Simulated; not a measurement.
# Lattice dynamics of ZnS (Wurtzite-2H, P6_3mc)

Task: relax ZnS (Wurtzite-2H, P6_3mc), then find its harmonic phonons.

Method: DFT PBE, scalar-relativistic, plane waves, PAW; PAW set soft_1.

The database entry behind the starting cell has ideal inner coordinates that were not refined, so it need not match the best structure at ambient conditions.

### Step 1. Set-up

It takes space group P6_3mc (No. 186, hexagonal). The conventional cell has a = 3.818 Å, b = 3.818 Å, c = 6.260 Å, α = 90.00°, β = 90.00°, γ = 120.00°. Nearest to Zn lie 4 S at 2.34 to 2.35 Å. Nearest to S lie 4 Zn at 2.34 to 2.35 Å. Farther neighbours and most contacts between anions are not listed.

### Step 2. Relaxation

Harmonic phonons are second derivatives at a point where the forces vanish, and they are wanted at zero stress, so atoms and cell are relaxed first.

File input.yaml:

```yaml
crystal:
  lattice:
    - [3.818, 0.0, 0.0]
    - [-1.909, 3.3064849916, 0.0]
    - [0.0, 0.0, 6.26]
  atoms:
    - { symbol: Zn, position: [0.3333333333, 0.6666666667, 0.0] }
    - { symbol: Zn, position: [0.6666666667, 0.3333333333, 0.5] }
    - { symbol: S, position: [0.3333333333, 0.6666666667, 0.375] }
    - { symbol: S, position: [0.6666666667, 0.3333333333, 0.875] }
kpoints:
  mp_grid: { grid: [9, 9, 4] }
hamiltonian:
  xc: pbe
  pseudopotentials: { kind: paw, paw: { folder: soft_1 } }
scf:
  occupations: { method: gaussian, width: 0.02 }
output:
  forces: true
  stress: true
  eigenvalues: true
relax:
  adjacent_minimum: "off"
  f_tol: 0.005
  max_steps: 80
  cell: { stress_tol: 0.05 }
```

The run is started by

```sh
dft run input.yaml --threads 4 --pin off --max-ram 15360MiB --backend cpu --events-out ev --progress --plain --runs-dir out
```

Numbers of over 12 decimals in the logs are rounded to 6 here.

Output:

```text
Engine: dft, aarch64-unknown-linux-gnu
Pseudopotentials: kind: paw
Pseudopotential: Zn, paw, valence charge 12, recommended cutoff 420 eV (normal), soft_1/Zn.paw
Pseudopotential: S, paw, valence charge 6, recommended cutoff 420 eV (normal), soft_1/S.paw
Functional definition: PBE
  parameter kappa = 0.804
  parameter beta = 0.066725
  exchange = pbe_x(kappa = kappa, mu = beta*pi^2/3)
  correlation = pbe_c(beta = beta)
Crystal: 4 atoms, lattice volume = 79.027 Å³
Basis set: ecut = 420 eV, 1545 PW (Γ), exchange–correlation on 54×54×90 points (8 copies of the dense FFT grid, shifted against one another)
Bands: 22, of which v1, the nominal top of the filled ones, is band 18 counted from 1 (17 counted from 0)
Symmetry: 12 space group operations
Space group: P63mc (ITA 186), of the structure as read, at distance tolerance 4.3e-5 Å
k-points: 36 of 324 (time reversal used)
Non-local potential: Zn, projectors of the file, l = 0: 2, l = 1: 2, l = 2: 3, l = 3: 1
Non-local potential: S, projectors of the file, l = 0: 2, l = 1: 2, l = 2: 1
PAW form: soft (Blöchl's): semilocal exchange-correlation on the pseudo side does not see the compensation charge
PAW one-centre angular grid: Zn, 590 points (default); XC on 64 Gauss nodes
PAW one-centre angular grid: S, 110 points (default); XC on 64 Gauss nodes
Initial density: superposition of atomic densities (chi_scale 0.1, normalization cell, long waves kept (reshape's long-wave potential 0.00 eV rms))
Initial wavefunctions: pseudopotential atomic-orbital guess
Functional: x = pbe(κ = 0.804, μ = 0.219515), c = pbe(β = 0.066725)
SCF iter   1: F=—  HF=-8445.643844 eV  |F-HF|=—  |Δ(HF+E_count)|=         —  Δρ=4.13e-2  dr2=8.22e-1  ethr=3.10e-3  ⟨swp⟩=7.0  Hψ=4553  notcnv=0
preconditioner: auto → Resta (q_TF=auto, 2.393 Å⁻¹)  ε∞=6.2  [insulator: Δε(μ)=2.372 eV  Ē_g=10.978 eV  σ=0.020 eV  W_gap=1.00  n_scr=22 (ndim 8)  ℏωp=25.1 eV  f_vac=0.007  D(μ)=0.00/eV (n_scr^D=0)  ε∞_Penn≈6.2]
SCF iter   2: F=—  HF=-8445.478769 eV  |F-HF|=—  |Δ(HF+E_count)|=   1.65e-1  Δρ=1.62e-2  dr2=1.77e-1  ethr=2.28e-3  ⟨swp⟩=2.0  Hψ=1774  notcnv=0
SCF iter   3: F=—  HF=-8445.458199 eV  |F-HF|=—  |Δ(HF+E_count)|=   2.06e-2  Δρ=1.10e-2  dr2=6.20e-2  ethr=4.92e-4  ⟨swp⟩=2.0  Hψ=1513  notcnv=0
SCF iter   4: F=—  HF=-8445.448476 eV  |F-HF|=—  |Δ(HF+E_count)|=   9.72e-3  Δρ=3.14e-3  dr2=5.56e-3  ethr=1.72e-4  ⟨swp⟩=2.0  Hψ=1802  notcnv=0
SCF iter   5: F=—  HF=-8445.451849 eV  |F-HF|=—  |Δ(HF+E_count)|=   3.37e-3  Δρ=5.40e-4  dr2=3.02e-4  ethr=1.55e-5  ⟨swp⟩=3.0  Hψ=1573  notcnv=0
SCF iter   6: F=—  HF=-8445.452377 eV  |F-HF|=—  |Δ(HF+E_count)|=   5.28e-4  Δρ=2.89e-4  dr2=7.61e-5  ethr=8.39e-7  ⟨swp⟩=2.2  Hψ=1506  notcnv=0
SCF iter   7: F=—  HF=-8445.452486 eV  |F-HF|=—  |Δ(HF+E_count)|=   1.10e-4  Δρ=8.65e-5  dr2=2.53e-6  ethr=2.11e-7  ⟨swp⟩=2.0  Hψ=1517  notcnv=0
SCF iter   8: F=—  HF=-8445.452490 eV  |F-HF|=—  |Δ(HF+E_count)|=   3.96e-6  Δρ=2.31e-5  dr2=2.84e-7  ethr=7.02e-9  ⟨swp⟩=2.0  Hψ=1328  notcnv=0
SCF iter   9: F=-8445.452491 eV  HF=-8445.452491 eV  |F-HF|=1.39e-8  |Δ(HF+E_count)|=   3.23e-7  Δρ=3.21e-6  dr2=9.59e-9  ethr=2.78e-10  ⟨swp⟩=7.0  Hψ=4303  notcnv=0
SCF 1 converged in 9 iterations: F = -8445.452491 eV  dr2 = 9.59e-9
  greatest PAW one-centre occupation: 0.983 electrons in one spin orbital (limit 2), on the Zn atom at site 0 (counted from 0), in its partial waves of l = 2
relax step   1: F+E_penalty+E_count = -8445.45249079 eV  Δ(F+E_penalty+E_count) = +0.000e0 eV  max|allowed force component| = 2.044e-2 eV/Å  Δτ_max = 0.0000 Å  P = +1.559 GPa  Ω = 79.027 Å³  (9 SCF iters, dr2 threshold 1.00e-7 eV, accepted)
Crystal: 4 atoms, lattice volume = 80.013 Å³
Initial density: handed on by an earlier stage of this run
Initial wavefunctions: those handed on with the density
iter 1 solved again at ethr=6.30e-7 eV; its pass at ethr=3.10e-3 eV (dr2=2.27e-4 eV) is discarded
SCF iter   1: F=—  HF=-8445.458823 eV  |F-HF|=—  |Δ(HF+E_count)|=         —  Δρ=4.79e-4  dr2=2.05e-4  ethr=6.30e-7  ⟨swp⟩=3.0  Hψ=5250  notcnv=0
preconditioner: auto → Resta (q_TF=auto, 2.388 Å⁻¹)  ε∞=6.6  [insulator: Δε(μ)=2.114 eV  Ē_g=10.572 eV  σ=0.020 eV  W_gap=1.00  n_scr=22 (ndim 8)  ℏωp=24.9 eV  f_vac=0.042  D(μ)=0.00/eV (n_scr^D=0)  ε∞_Penn≈6.6]
SCF iter   2: F=—  HF=-8445.458778 eV  |F-HF|=—  |Δ(HF+E_count)|=   4.44e-5  Δρ=2.55e-4  dr2=7.61e-5  ethr=5.69e-7  ⟨swp⟩=2.0  Hψ=1391  notcnv=0
SCF iter   3: F=—  HF=-8445.458780 eV  |F-HF|=—  |Δ(HF+E_count)|=   1.25e-6  Δρ=2.11e-4  dr2=2.17e-5  ethr=2.11e-7  ⟨swp⟩=2.0  Hψ=1344  notcnv=0
SCF iter   4: F=—  HF=-8445.458776 eV  |F-HF|=—  |Δ(HF+E_count)|=   3.17e-6  Δρ=4.63e-5  dr2=2.58e-6  ethr=6.02e-8  ⟨swp⟩=2.0  Hψ=1358  notcnv=0
SCF iter   5: F=-8445.458780 eV  HF=-8445.458779 eV  |F-HF|=3.54e-7  |Δ(HF+E_count)|=   2.92e-6  Δρ=1.85e-5  dr2=1.91e-7  ethr=1.11e-9  ⟨swp⟩=4.3  Hψ=4041  notcnv=0
SCF 2 converged in 5 iterations: F = -8445.458780 eV  dr2 = 1.91e-7
  greatest PAW one-centre occupation: 0.984 electrons in one spin orbital (limit 2), on the Zn atom at site 1 (counted from 0), in its partial waves of l = 2
relax step   2: F+E_penalty+E_count = -8445.45877966 eV  Δ(F+E_penalty+E_count) = -6.289e-3 eV  max|allowed force component| = 1.179e-2 eV/Å  Δτ_max = 0.0009 Å  P = +0.639 GPa  Ω = 80.013 Å³  energy of the carried Pulay correction = -4.758e-4 eV  (5 SCF iters, dr2 threshold 4.00e-7 eV, accepted)
Crystal: 4 atoms, lattice volume = 80.714 Å³
Basis set: ecut = 420 eV, 1581 PW (Γ), exchange–correlation on 54×54×90 points (8 copies of the dense FFT grid, shifted against one another)
iter 1 solved again at ethr=5.66e-7 eV; its pass at ethr=3.10e-3 eV (dr2=2.04e-4 eV) is discarded
SCF iter   1: F=—  HF=-8445.459929 eV  |F-HF|=—  |Δ(HF+E_count)|=         —  Δρ=3.27e-4  dr2=1.01e-4  ethr=5.66e-7  ⟨swp⟩=3.1  Hψ=5126  notcnv=0
preconditioner: auto → Resta (q_TF=auto, 2.385 Å⁻¹)  ε∞=6.5  [insulator: Δε(μ)=2.076 eV  Ē_g=10.533 eV  σ=0.020 eV  W_gap=1.00  n_scr=22 (ndim 8)  ℏωp=24.8 eV  f_vac=0.042  D(μ)=0.00/eV (n_scr^D=0)  ε∞_Penn≈6.5]
SCF iter   2: F=—  HF=-8445.459903 eV  |F-HF|=—  |Δ(HF+E_count)|=   2.62e-5  Δρ=1.74e-4  dr2=3.83e-5  ethr=2.80e-7  ⟨swp⟩=2.0  Hψ=1378  notcnv=0
SCF iter   3: F=—  HF=-8445.459905 eV  |F-HF|=—  |Δ(HF+E_count)|=   2.51e-6  Δρ=1.51e-4  dr2=1.09e-5  ethr=1.06e-7  ⟨swp⟩=2.0  Hψ=1353  notcnv=0
SCF iter   4: F=—  HF=-8445.459904 eV  |F-HF|=—  |Δ(HF+E_count)|=   1.08e-6  Δρ=3.28e-5  dr2=1.29e-6  ethr=3.03e-8  ⟨swp⟩=2.0  Hψ=1364  notcnv=0
SCF iter   5: F=-8445.459906 eV  HF=-8445.459906 eV  |F-HF|=1.92e-7  |Δ(HF+E_count)|=   1.63e-6  Δρ=1.39e-5  dr2=1.09e-7  ethr=1.11e-9  ⟨swp⟩=6.7  Hψ=4204  notcnv=0
SCF 3 converged in 5 iterations: F = -8445.459906 eV  dr2 = 1.09e-7
relax step   3: F+E_penalty+E_count = -8445.45990598 eV  Δ(F+E_penalty+E_count) = -1.126e-3 eV  max|allowed force component| = 2.690e-3 eV/Å  Δτ_max = 0.0004 Å  P = +0.023 GPa  Ω = 80.714 Å³  energy of the carried Pulay correction = -8.082e-4 eV  (5 SCF iters, dr2 threshold 4.00e-7 eV, accepted)
Initial wavefunctions: pseudopotential atomic-orbital guess (no wavefunctions were taken with the density)
iter 1 solved again at ethr=1.64e-7 eV; its pass at ethr=3.10e-3 eV (dr2=5.89e-5 eV) is discarded
SCF iter   1: F=—  HF=-8445.459585 eV  |F-HF|=—  |Δ(HF+E_count)|=         —  Δρ=2.50e-4  dr2=2.65e-6  ethr=1.64e-7  ⟨swp⟩=3.9  Hψ=7153  notcnv=0
preconditioner: auto → Resta (q_TF=auto, 2.385 Å⁻¹)  ε∞=6.5  [insulator: Δε(μ)=2.077 eV  Ē_g=10.532 eV  σ=0.020 eV  W_gap=1.00  n_scr=22 (ndim 8)  ℏωp=24.8 eV  f_vac=0.042  D(μ)=0.00/eV (n_scr^D=0)  ε∞_Penn≈6.5]
SCF iter   2: F=—  HF=-8445.460432 eV  |F-HF|=—  |Δ(HF+E_count)|=   8.46e-4  Δρ=1.50e-4  dr2=3.19e-6  ethr=7.37e-9  ⟨swp⟩=2.0  Hψ=1392  notcnv=0
SCF iter   3: F=—  HF=-8445.460719 eV  |F-HF|=—  |Δ(HF+E_count)|=   2.87e-4  Δρ=4.30e-5  dr2=5.08e-7  ethr=7.37e-9  ⟨swp⟩=2.0  Hψ=1368  notcnv=0
SCF iter   4: F=—  HF=-8445.460726 eV  |F-HF|=—  |Δ(HF+E_count)|=   7.50e-6  Δρ=5.01e-6  dr2=8.79e-9  ethr=1.41e-9  ⟨swp⟩=2.0  Hψ=1368  notcnv=0
SCF iter   5: F=—  HF=-8445.460726 eV  |F-HF|=—  |Δ(HF+E_count)|=   1.29e-7  Δρ=2.60e-6  dr2=4.13e-9  ethr=2.44e-11  ⟨swp⟩=2.0  Hψ=1437  notcnv=0
SCF iter   6: F=—  HF=-8445.460726 eV  |F-HF|=—  |Δ(HF+E_count)|=   3.48e-8  Δρ=1.06e-6  dr2=1.02e-9  ethr=1.15e-11  ⟨swp⟩=2.0  Hψ=1314  notcnv=0
SCF iter   7: F=-8445.460726 eV  HF=-8445.460726 eV  |F-HF|=1.07e-9  |Δ(HF+E_count)|=   1.16e-8  Δρ=3.25e-7  dr2=3.09e-11  ethr=1.00e-12  ⟨swp⟩=4.0  Hψ=4174  notcnv=0
SCF 4 converged in 7 iterations: F = -8445.460726 eV  dr2 = 3.09e-11
  greatest PAW one-centre occupation: 0.984 electrons in one spin orbital (limit 2), on the Zn atom at site 0 (counted from 0), in its partial waves of l = 2
relax step   4: F+E_penalty+E_count = -8445.46072629 eV  Δ(F+E_penalty+E_count) = -8.203e-4 eV  max|allowed force component| = 2.697e-3 eV/Å  Δτ_max = 0.0000 Å  P = +0.022 GPa  Ω = 80.714 Å³  stress off target by 2.93e-2 GPa  SCF on the basis re-selected at this cell (its energy is not comparable with the rows above)  (7 SCF iters)
basis re-selected at this cell: Δ(F+E_penalty+E_count) = -8.203e-4 eV, ΔP = -0.001 GPa vs the last step (what re-selecting the basis moved, of the pressure what is left beyond the Pulay correction that the steps carried, after the strain that the cell walked since its last selection, with what the two solves' SCF thresholds leave and, on support functions, any second-order correction that the steps lacked; it is no m [...]
SCF converged after 7 iterations
Free energy (F): -8445.460726 eV
Harris-Foulkes:  -8445.460726 eV  (|F-HF|=1.07e-9)
Internal energy: -8445.460726 eV  (E = F + TS)
E sigma→0 (E₀):  -8445.460726 eV
Fermi energy:    6.536810 eV
--- Per-component energies (eV) ---
  E_band       = 1.847807
  E_kinetic    = 505.218368
  E_local      = -4570.209924  (includes V_loc(G=0)·N_el)
  E_nonlocal   = 1709.855216
  E_hartree    = 1742.018576
  E_xc         = -334.199485
  E_vxc        = -266.777944  (∫ρ·V_xc dr)
  E_paw        = -5013.152756  (= ΣΔE_a)
  E_vpaw       = -860.274370  (= ΣTr[D̂ρ^β])
  E_aug_tail   = -0.000513  (compensation charges beyond the density's cutoff)
  E_ewald      = -2484.990208
  E_smearing   = -0.000000  (= −TS)
  E_closure    = -0.000000  (closes the sum)
  Σ components = -8445.460726   (vs F -8445.460726, Δ=0.00e0)
--- Forces (eV/Å), atoms counted from 1 ---
  atom   1  Zn     0.00000000    -0.00000000     0.00269709
  atom   2  Zn    -0.00000000     0.00000000     0.00269709
  atom   3  S      0.00000000    -0.00000000    -0.00269686
  atom   4  S      0.00000000     0.00000000    -0.00269686
  max |Σ_I F_I| component: 4.55e-7 eV/Å
--- Stress (GPa, compression-positive) ---
        0.029257       0.000000       0.000000
        0.000000       0.029257      -0.000000
        0.000000      -0.000000       0.007313
  P = ⅓ Tr σ = 0.0219 GPa (0.219 kbar)
--- Band table (eV; the first three rows and the last of 36) ---
  k-point 0: bands = [... 14 lower, 4.6427, 5.4244, 5.4986, 5.4986, 7.5749, 8.5446, 11.8031, 11.8031]
  k-point 1: bands = [... 14 lower, 4.7590, 4.7590, 5.3630, 5.3630, 8.4717, 8.6919, 11.7429, 11.8979]
  k-point 2: bands = [... 14 lower, 5.0514, 5.0514, 5.0514, 5.0514, 8.9682, 8.9682, 12.2341, 12.2341]
  k-point 35: bands = [... 14 lower, 2.5788, 2.5788, 4.2042, 4.2042, 9.9501, 9.9501, 11.8412, 11.8412]
--- Relaxed structure (3 steps of the walk, 3 accepted, 1 SCFs on fresh bases) ---
  F+E_penalty+E_count = -8445.46072629 eV   max|allowed force component| = 2.697e-3 eV/Å   (the final SCF, on the basis selected at the relaxed cell)
  cell:  # Å, volume = 80.7136 Å³
    - [3.844697, 0, 0]
    - [-1.922349, 3.329605, 0]
    - [0, 0, 6.305096]
  atoms:
    - { symbol: Zn, position: [0.333333, 0.666667, 0.000205734] }
    - { symbol: Zn, position: [0.666667, 0.333333, 0.500206] }
    - { symbol: S, position: [0.333333, 0.666667, 0.374794] }
    - { symbol: S, position: [0.666667, 0.333333, 0.874794] }
```

Elapsed: 8.4 s, on 4 threads of Arm Neoverse V1, shared host; peak memory 0.38 GiB; 31 s of CPU time.

Relaxation path:

```
step  energy less that of the first step (eV)  largest force component (eV/Å)  pressure (GPa)  volume (Å³)
   1                                   0.0000                          0.0204            1.56        79.03
   2                                  -0.0063                          0.0118            0.64        80.01
   3                                  -0.0074                          0.0027            0.02        80.71
  4*                                  -0.0082                          0.0027            0.02        80.71
```

Relaxation steps marked * repeat the geometry before them on a plane-wave basis chosen anew for their cell, so energy and pressure can jump there.

Forces are held to the 12 operations that the run works with; a distortion that breaks them can't arise in this run.

```
conventional cell, symmetrised  before  after  change
                         a (Å)   3.818  3.845  +0.7 %
                         b (Å)   3.818  3.845  +0.7 %
                         c (Å)   6.260  6.305  +0.7 %
              volume (Å³/atom)   19.76  20.18  +2.1 %
```

The relaxed structure:

```xyz
4
Lattice="3.8447 0.0000 0.0000 -1.9223 3.3296 0.0000 0.0000 0.0000 6.3051" Properties=species:S:1:pos:R:3 pbc="T T T"
Zn    0.0000    2.2197    0.0013
Zn    1.9223    1.1099    3.1538
S     0.0000    2.2197    2.3631
S     1.9223    1.1099    5.5157
```

Numbers from this step:

- pressure: 0.02194 GPa
- gap on the k-mesh: 2.076 eV
- volume per atom: 20.18 Å³
- direct gap on mesh: 2.076 eV

In this step the volume went from 19.76 to 20.18 Å³/atom.

### Step 3. Relaxing to small forces for the phonons

Phonons need a cell at rest on their own settings, so the relaxation is repeated with tight tolerances on forces and stress, using the mesh and the filling of the phonon run that follows.

input.yaml, the sections that differ from step 2:

```yaml
crystal:
  lattice:
    - [3.8446972204, 0.0, 0.0]
    - [-1.9223486102, 3.3296054628, 0.0]
    - [0.0, 0.0, 6.3050957669]
  atoms:
    - { symbol: Zn, position: [0.3333333333, 0.6666666667, 0.0002057343] }
    - { symbol: Zn, position: [0.6666666667, 0.3333333333, 0.5002057343] }
    - { symbol: S, position: [0.3333333333, 0.6666666667, 0.3747942657] }
    - { symbol: S, position: [0.6666666667, 0.3333333333, 0.8747942657] }
scf:
  occupations: { method: fixed }
relax:
  adjacent_minimum: "off"
  f_tol: 0.001
  max_steps: 60
  cell: { stress_tol: 0.01 }
# kpoints, hamiltonian, output: as in step 2
```

Output:

```text
[...]
Crystal: 4 atoms, lattice volume = 80.714 Å³
Basis set: ecut = 420 eV, 1581 PW (Γ), exchange–correlation on 54×54×90 points (8 copies of the dense FFT grid, shifted against one another)
Bands: 22, of which v1, the nominal top of the filled ones, is band 18 counted from 1 (17 counted from 0)
Symmetry: 12 space group operations
[...]
k-points: 36 of 324 (time reversal used)
[...]
--- Relaxed structure (3 steps of the walk, 3 accepted, 1 SCFs on fresh bases) ---
[...]
cell:  # Å, volume = 80.7401 Å³
    - [3.845204, 0.0, 0]
    - [-1.922602, 3.330044, 0]
    - [0, 0, 6.305507]
  atoms:
    - { symbol: Zn, position: [0.333333, 0.666667, 0.000234277] }
    - { symbol: Zn, position: [0.666667, 0.333333, 0.500234] }
    - { symbol: S, position: [0.333333, 0.666667, 0.374766] }
    - { symbol: S, position: [0.666667, 0.333333, 0.874766] }
[key lines of the parts left out:]
SCF converged after 6 iterations
Free energy (F): -8445.460730 eV
Fermi energy:    5.494554 eV
P = ⅓ Tr σ = -0.0011 GPa (-0.011 kbar)
```

Wall time 7.9 s (4 threads); peak memory 0.37 GiB; 30 s of CPU time.

Little changed from the start: no atom moved by 0.005 Å and no cell edge by 0.1 %.

Numbers from this step:

```
pressure           : -0.001063 GPa
gap on the k-mesh  : 2.075 eV
volume per atom    : 20.19 Å³
direct gap on mesh : 2.075 eV
```

The largest force component left is 0.37 meV/Å and the pressure is -0.001 GPa, within the tolerances set. The cell now holds 20.19 Å³/atom.

(Continued in part 2 of 2.)

[Logs are printed without paths, hosts, clocks, repeated set-up lines and the standing remarks that a program may print on its own settings, such as how far it seeks lower states.]

[Hosts, paths, dates, database ids (printed as entryN), source tags and the programs' standing remarks are cut or masked in the printed files.]
